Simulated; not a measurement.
**Magnetic state of FeI2 from several starts**

Wanted: the moments of FeI2 and the energy of each order that was tried.

Calculated with an electronic-structure code; PBEsol with U = 4.5 eV on Fe d; plane-wave spin-polarised DFT, collinear, default PAW files, self-consistent single point.

The database entry behind the starting cell has ideal inner coordinates that were not refined, so it need not match the best structure at ambient conditions.

## (1) Set-up

The structure is trigonal, space group P-3m1 (No. 164). Conventional cell: a = 4.040 Å, b = 4.040 Å, c = 6.750 Å, α = 90.00°, β = 90.00°, γ = 120.00°. Fe has 6 I at 2.88 Å nearest. I has 3 Fe at 2.88 Å nearest. Farther neighbours and most contacts between anions are not listed.

## (2) Run 1 (ferro +)

The first start has every moment pointing the same way.

The input, input.yaml:

```yaml
crystal:
  lattice:
    - [4.04, 0.0, 0.0]
    - [-2.02, 3.4987426313, 0.0]
    - [0.0, 0.0, 6.75]
  atoms:
    - { symbol: Fe, position: [0.0, 0.0, 0.0], spin: 4.0 }
    - { symbol: I, position: [0.3333333333, 0.6666666667, 0.25] }
    - { symbol: I, position: [0.6666666667, 0.3333333333, 0.75] }
magnetization:
  spin_polarized: true
kpoints:
  mp_grid: { grid: [6, 6, 4] }
hamiltonian:
  xc: pbesol
  hubbard: { sites: [{ species: Fe, l: d, u_eff: 4.5 }] }
scf:
  occupations: { method: fermi_dirac, width: 0.1 }
checkpoint:
  write: ground.run
  compress: false
  write_wavefunctions: false
  write_every: 100000
```

The run is started by

```console
$ dft run input.yaml --threads 4 --pin off --max-ram 8192MiB --backend cpu --events-out ev --progress --plain --runs-dir out
```

Numbers of over 12 decimals in the logs are rounded to 6 here.

The program printed:

```text
Fe: projections on atomic orbitals take those of the free atom [Ne] 3s2 3p6 3d6 4s2, of charge +0.00 (hamiltonian.pseudopotentials.projection_atoms); the dataset's partial waves leave at most 1.1e-6 of an orbital's norm unspanned inside its sphere
I: projections on atomic orbitals take those of the free atom [Kr] 4d10 5s2 5p5, of charge +0.00 (hamiltonian.pseudopotentials.projection_atoms); the dataset's partial waves leave at most 9.4e-6 of an orbital's norm unspanned inside its sphere
Engine: dft, aarch64-unknown-linux-gnu
Pseudopotentials: kind: paw
Pseudopotential: Fe, paw, valence charge 16, recommended cutoff 420 eV (normal), Fe.paw
Pseudopotential: I, paw, valence charge 17, recommended cutoff 420 eV (normal), I.paw
Functional definition: PBEsol
  exchange = pbesol_x
  correlation = pbesol_c
Crystal: 3 atoms, lattice volume = 95.411 Å³
Basis set: ecut = 420 eV, 1883 PW (Γ)
Bands: 33, of which v1, the nominal top of the filled ones, is band 25 counted from 1 (24 counted from 0)
Symmetry: 12 space group operations
Space group: P-3m1 (ITA 164), of the structure as read, at distance tolerance 4.6e-5 Å
Magnetic group: BNS 164.85 (UNI 1315), of the structure as read, at distance tolerance 4.6e-5 Å
k-points: 24 of 144
Non-local potential: Fe, projectors of the file, l = 0: 3, l = 1: 2, l = 2: 3, l = 3: 1
Non-local potential: I, projectors of the file, l = 0: 2, l = 1: 2, l = 2: 2, l = 3: 2
PAW form: soft (Blöchl's): semilocal exchange-correlation on the pseudo side does not see the compensation charge
PAW frozen core: Fe, regenerated for the run's functional, and the local potential with it (the file was generated under x = pbe(κ = 0.804, μ = 0.219515), c = pbe(β = 0.066725))
PAW frozen core: I, regenerated for the run's functional, and the local potential with it (the file was generated under x = pbe(κ = 0.804, μ = 0.219515), c = pbe(β = 0.066725))
PAW one-centre angular grid: Fe, 590 points (default); XC on 64 Gauss nodes
PAW one-centre angular grid: I, 590 points (default); XC on 64 Gauss nodes
Initial density: superposition of atomic densities (chi_scale 0.1, normalization cell, long waves kept (reshape's long-wave potential 0.11 eV rms))
Starting moments: Σ|m| = 4 μB on 1 of 3 sites
Initial wavefunctions: pseudopotential atomic-orbital guess
Functional: x = pbesol(κ = 0.804, μ = 0.123457), c = pbesol(β = 0.046)
SCF iter   1: F=—  HF=-19314.269807 eV  |F-HF|=—  |Δ(HF+E_count)|=         —  Δρ=2.17e-1 (↑3.04e-2 ↓2.17e-1)  dr2=8.00e1  dr2_m=8.93e0  M=1.274 μB ∫|m|=1.366 μB  β_m=0.30  ethr=3.10e-3  ⟨swp⟩=7.4  Hψ=7151  notcnv=0
preconditioner: auto → Kerker (q_TF=auto, 2.450 Å⁻¹)  [metal: Δε(μ)=0.013 eV  Ē_g=10.069 eV  σ=0.100 eV  W_gap=0.03  n_scr=22 (ndim 8)  ℏωp=17.8 eV  f_vac=0.065  D(μ)=3.92/eV (n_scr^D=34)]
spin=Collinear: Kerker preconditioning applied to the charge; magnetization (m = ρ↑ − ρ↓) channel mixes plain (no charge-response kernel on spin).
SCF iter   2: F=—  HF=-19312.701204 eV  |F-HF|=—  |Δ(HF+E_count)|=    1.57e0  Δρ=7.64e-2 (↑4.26e-2 ↓7.64e-2)  dr2=7.55e0  dr2_m=5.13e-1  M=4.000 μB ∫|m|=4.025 μB  β_m=1.00  ethr=3.10e-3  ⟨swp⟩=3.9  Hψ=4195  notcnv=0  defer=67
SCF iter   3: F=—  HF=-19311.242164 eV  |F-HF|=—  |Δ(HF+E_count)|=    1.46e0  Δρ=2.87e-2 (↑2.36e-2 ↓2.87e-2)  dr2=1.72e0  dr2_m=7.17e-3  M=4.000 μB ∫|m|=4.034 μB  β_m=1.00  ethr=3.10e-3  ⟨swp⟩=3.4  Hψ=3751  notcnv=0  defer=32
SCF iter   4: F=—  HF=-19311.183953 eV  |F-HF|=—  |Δ(HF+E_count)|=   5.82e-2  Δρ=1.49e-2 (↑8.85e-3 ↓1.49e-2)  dr2=7.31e-1  dr2_m=2.42e-2  M=3.983 μB ∫|m|=3.995 μB  β_m=0.30  ethr=3.10e-3  ⟨swp⟩=3.1  Hψ=3576  notcnv=0  defer=53
Mixer restart at iter 4: flushing history
spin-set hold released at iteration 4 (site moments contracting): the magnetisation degrees of freedom join the quasi-Newton model from the next iteration; the mixer history was flushed
SCF iter   5: F=—  HF=-19311.223365 eV  |F-HF|=—  |Δ(HF+E_count)|=   3.94e-2  Δρ=1.13e-2 (↑3.28e-3 ↓1.13e-2)  dr2=1.92e-1  dr2_m=2.49e-2  M=4.000 μB ∫|m|=4.017 μB  β_m=0.44  ethr=1.46e-3  ⟨swp⟩=2.1  Hψ=2556  notcnv=0  defer=61
SCF iter   6: F=—  HF=-19311.414803 eV  |F-HF|=—  |Δ(HF+E_count)|=   1.91e-1  Δρ=8.98e-3 (↑2.40e-3 ↓8.98e-3)  dr2=1.20e-1  dr2_m=1.57e-2  M=3.999 μB ∫|m|=4.016 μB  β_m=0.20  ethr=3.84e-4  ⟨swp⟩=2.0  Hψ=1593  notcnv=0  defer=61
SCF iter   7: F=—  HF=-19311.523876 eV  |F-HF|=—  |Δ(HF+E_count)|=   1.09e-1  Δρ=6.11e-3 (↑1.98e-3 ↓6.11e-3)  dr2=8.32e-2  dr2_m=7.01e-3  M=3.993 μB ∫|m|=4.009 μB  β_m=0.84  ethr=2.40e-4  ⟨swp⟩=1.5  Hψ=1623  notcnv=0  defer=61
SCF iter   8: F=—  HF=-19311.675639 eV  |F-HF|=—  |Δ(HF+E_count)|=   1.52e-1  Δρ=1.46e-2 (↑1.90e-3 ↓1.46e-2)  dr2=3.25e-1  dr2_m=4.09e-2  M=3.798 μB ∫|m|=3.816 μB  β_m=0.49  ethr=1.66e-4  ⟨swp⟩=2.5  Hψ=3242  notcnv=0  defer=60  recentre
SCF iter   9: F=—  HF=-19311.648038 eV  |F-HF|=—  |Δ(HF+E_count)|=   2.76e-2  Δρ=4.19e-3 (↑1.99e-3 ↓4.19e-3)  dr2=5.22e-2  dr2_m=2.09e-3  M=3.901 μB ∫|m|=3.917 μB  β_m=0.69  ethr=1.66e-4  ⟨swp⟩=2.0  Hψ=1986  notcnv=0  defer=62
[...]
SCF 1 converged in 19 iterations: F = -19311.659405 eV  dr2 = 9.03e-9
  greatest PAW one-centre occupation: 1.005 electrons in one spin orbital (limit 2), on the Fe atom at site 0 (counted from 0), in its partial waves of l = 1
Symmetry: 4 space group operations
k-points: 47 of 144
Initial density: read from a saved state, or passed on in memory by an earlier SCF of this step, an earlier step, the calling program or the single point that the run made first
Starting moments: Σ|m| = 4 μB on 1 of 3 sites; this step starts from the density that it was given
[...]
preconditioner: auto → Resta (q_TF=auto, 2.450 Å⁻¹)  ε∞=4.1  [insulator: Δε(μ)=2.220 eV  Ē_g=10.109 eV  σ=0.100 eV  W_gap=1.00  n_scr=22 (ndim 8)  ℏωp=17.8 eV  f_vac=0.076  D(μ)=0.00/eV (n_scr^D=0)  ε∞_Penn≈4.1]
spin=Collinear: Resta preconditioning applied to the charge; magnetization (m = ρ↑ − ρ↓) channel mixes plain (no charge-response kernel on spin).
[...]
SCF 2 converged in 9 iterations: F = -19312.391202 eV  dr2 = 5.83e-9
  greatest PAW one-centre occupation: 1.004 electrons in one spin orbital (limit 2), on the Fe atom at site 0 (counted from 0), in its partial waves of l = 1
[...]
preconditioner: auto → Resta (q_TF=auto, 2.450 Å⁻¹)  ε∞=4.1  [insulator: Δε(μ)=2.118 eV  Ē_g=10.116 eV  σ=0.100 eV  W_gap=1.00  n_scr=22 (ndim 8)  ℏωp=17.8 eV  f_vac=0.076  D(μ)=0.00/eV (n_scr^D=0)  ε∞_Penn≈4.1]
spin=Collinear: Resta preconditioning applied to the charge; magnetization (m = ρ↑ − ρ↓) channel mixes plain (no charge-response kernel on spin).
[...]
SCF iter   8: F=-19312.393825 eV  HF=-19312.393825 eV  |F-HF|=4.18e-9  |Δ(HF+E_count)|=  1.46e-11  Δρ=1.16e-6 (↑1.15e-6 ↓1.16e-6)  dr2=5.45e-9  dr2_m=4.57e-10  M=4.000 μB ∫|m|=4.006 μB  ethr=1.08e-11  ⟨swp⟩=1.2  Hψ=10396  notcnv=0
SCF 3 converged in 8 iterations: F = -19312.393825 eV  dr2 = 5.45e-9
iter 1 solved again at ethr=5.82e-7 eV; its pass at ethr=3.10e-3 eV (dr2=2.91e-4 eV) is discarded
SCF iter   1: F=—  HF=-19312.393828 eV  |F-HF|=—  |Δ(HF+E_count)|=         —  Δρ=1.17e-6 (↑1.09e-6 ↓1.17e-6)  dr2=5.04e-9  dr2_m=4.04e-10  M=4.000 μB ∫|m|=4.006 μB  β_m=0.30  ethr=5.82e-7  ⟨swp⟩=3.2  Hψ=21749  notcnv=0
eigensolver tolerance schedule: the retry pair's looser diagonalisation over-reported the residual by 57717.88 of it (diagonalisation noise at an unbounded share of the residual, at the tolerance the schedule requests for it); recorded, not acted on — ethr = c·dr2/N_el stays at c = 1.0e-1
preconditioner: auto → Resta (q_TF=auto, 2.450 Å⁻¹)  ε∞=4.1  [insulator: Δε(μ)=1.691 eV  Ē_g=10.145 eV  σ=0.100 eV  W_gap=1.00  n_scr=22 (ndim 8)  ℏωp=17.8 eV  f_vac=0.076  D(μ)=0.00/eV (n_scr^D=0)  ε∞_Penn≈4.1]
spin=Collinear: Resta preconditioning applied to the charge; magnetization (m = ρ↑ − ρ↓) channel mixes plain (no charge-response kernel on spin).
SCF iter   2: F=—  HF=-19312.393825 eV  |F-HF|=—  |Δ(HF+E_count)|=   2.73e-6  Δρ=8.86e-7 (↑8.86e-7 ↓7.87e-7)  dr2=2.50e-9  dr2_m=3.06e-10  M=4.000 μB ∫|m|=4.006 μB  β_m=0.62  ethr=1.01e-11  ⟨swp⟩=7.8  Hψ=13633  notcnv=0
SCF iter   3: F=-19312.393825 eV  HF=-19312.393825 eV  |F-HF|=8.37e-11  |Δ(HF+E_count)|=  4.95e-10  Δρ=5.02e-7 (↑3.04e-7 ↓5.02e-7)  dr2=1.89e-10  dr2_m=7.39e-11  M=4.000 μB ∫|m|=4.006 μB  ethr=5.01e-12  ⟨swp⟩=1.0  Hψ=8947  notcnv=0
SCF 4 converged in 3 iterations: F = -19312.393825 eV  dr2 = 1.89e-10
Symmetry: 2 space group operations
k-points: 76 of 144
Initial wavefunctions: those read from a saved state, or passed on in memory by an earlier step or the calling program
iter 1 solved again at ethr=1.00e-12 eV; its pass at ethr=2.00e-6 eV (dr2=1.89e-10 eV) is discarded
SCF iter   1: F=—  HF=-19312.393825 eV  |F-HF|=—  |Δ(HF+E_count)|=         —  Δρ=5.02e-7 (↑3.05e-7 ↓5.02e-7)  dr2=1.89e-10  dr2_m=7.40e-11  M=4.000 μB ∫|m|=4.006 μB  ethr=1.00e-12  ⟨swp⟩=1.0  Hψ=25468  notcnv=0
spin=Collinear: Resta preconditioning applied to the charge; magnetization (m = ρ↑ − ρ↓) channel mixes plain (no charge-response kernel on spin).
SCF iter   2: F=—  HF=-19312.393827 eV  |F-HF|=—  |Δ(HF+E_count)|=   1.72e-6  Δρ=5.47e-4 (↑5.47e-4 ↓5.16e-4)  dr2=5.68e-4  dr2_m=5.25e-6  M=4.000 μB ∫|m|=4.006 μB  ethr=2.00e-6  ⟨swp⟩=1.1  Hψ=22894  notcnv=0
SCF iter   3: F=—  HF=-19312.393667 eV  |F-HF|=—  |Δ(HF+E_count)|=   1.60e-4  Δρ=6.92e-5 (↑6.92e-5 ↓5.40e-5)  dr2=6.68e-6  dr2_m=2.59e-7  M=4.000 μB ∫|m|=4.006 μB  ethr=1.55e-6  ⟨swp⟩=1.0  Hψ=10904  notcnv=0
SCF iter   4: F=—  HF=-19312.393823 eV  |F-HF|=—  |Δ(HF+E_count)|=   1.56e-4  Δρ=5.77e-6 (↑2.23e-6 ↓5.77e-6)  dr2=5.30e-8  dr2_m=7.50e-9  M=4.000 μB ∫|m|=4.006 μB  ethr=2.00e-10  ⟨swp⟩=2.0  Hψ=14442  notcnv=0
an SCF along what the orbitals of the run's state read of its open shells (or to have them read: on a GPU, or by another smearing), with 10 of the crystal's symmetry operations given up (76 k-points in place of 24), reached no lower state that the run goes on to. This is no proof of a minimum
SCF converged after 3 iterations
Stability not told: the lowest value that the SCF's own minimisation read on its close, 1.3e-1 (residual 2.2e-3), is positive but too near zero to vouch for directions that it does not look along: no lower mode is shown, and none is ruled out
Magnetization: 4.0000 μB (27.0000 up, 23.0000 down)
Absolute magnetization: 4.0063 μB (∫|ρ↑−ρ↓|, with the PAW one-centre terms)
Spin contamination: 0.0100 ħ² per cell (⟨S²⟩ above its minimum at these occupations)
Per-site moments (μB) at R_I (Å): [(3.657053, 1.187555), (0.077037, 1.187555), (0.077037, 1.187555)]
Free energy (F): -19312.393825 eV
Harris-Foulkes:  -19312.393825 eV  (|F-HF|=8.37e-11)
Internal energy: -19312.393787 eV  (E = F + TS)
E sigma→0 (E₀):  -19312.393806 eV
Entropy (-TS):   -0.000038 eV (-0.013 meV/atom)
Fermi energy:    7.755463 eV
--- Per-component energies (eV) ---
  E_band       = -1138.695697
  E_kinetic    = 715.906391
  E_local      = -7338.651134  (includes V_loc(G=0)·N_el)
  E_nonlocal   = 55.320540
  E_hartree    = 3491.166282
  E_xc         = -365.948626
  E_vxc        = -400.952168  (∫ρ·V_xc dr)
  E_hubbard    = 0.697741  (on-site DFT+U / exact-exchange correction)
  E_vhub       = -12.805554  (the Hubbard potential's part of the band-sum identity)
  E_paw        = -10813.887413  (= ΣΔE_a)
  E_vpaw       = -1139.847040  (= ΣTr[D̂ρ^β])
  E_aug_tail   = 0.000884  (compensation charges beyond the density's cutoff)
  E_ewald      = -5058.001936
  E_core_change = 1.003486  (= ΣΔE_core)
  E_smearing   = -0.000038  (= −TS)
  E_closure    = 0.000000  (closes the sum)
  Σ components = -19312.393825   (vs F -19312.393825, Δ=0.00e0)
--- Band table (eV; the first three rows and the last of 94) ---
  k-point 0 ↑: bands = [... 21 lower, 2.6801, 6.4070, 6.4597, 6.5020, 6.6979, 6.7477, 9.9334, 11.2165, ... 4 higher]
  k-point 1 ↑: bands = [... 21 lower, 3.0208, 5.6055, 6.3737, 6.4109, 6.7962, 6.8470, 10.6160, 11.2887, ... 4 higher]
  k-point 2 ↑: bands = [... 21 lower, 3.6703, 4.6135, 6.3165, 6.3529, 6.8658, 6.9182, 11.2615, 11.3112, ... 4 higher]
  k-point 46 ↓: bands = [... 21 lower, 5.3969, 5.5805, 8.6437, 9.2075, 9.4206, 10.3211, 10.3920, 11.5938, ... 4 higher]
Occupation matrices written to <dir>
```

Elapsed: 2.9 min, on 4 threads of Arm Neoverse N1, shared host; peak memory 1.4 GiB.

Site moment by atom:

```tsv
atom	site moment (μB)
Fe1	3.66
I2	0.08
I3	0.08
```

The run ends ferromagnetic, with moments up to 3.66 μB.

(Part 1 of 2 ends here.)

[Logs and program files are shortened in this print: banners, set-up blocks, solver, clock and traceback lines can be left out without a mark of their own.]

[Logs are printed without paths, hosts, clocks, repeated set-up lines and the standing remarks that a program may print on its own settings, such as how far it seeks lower states.]

[Hosts, paths, dates, database ids (printed as entryN), source tags and the programs' standing remarks are cut or masked in the printed files.]

[Where a cell is said to come from a database of computed structures, the database is the Materials Project.]
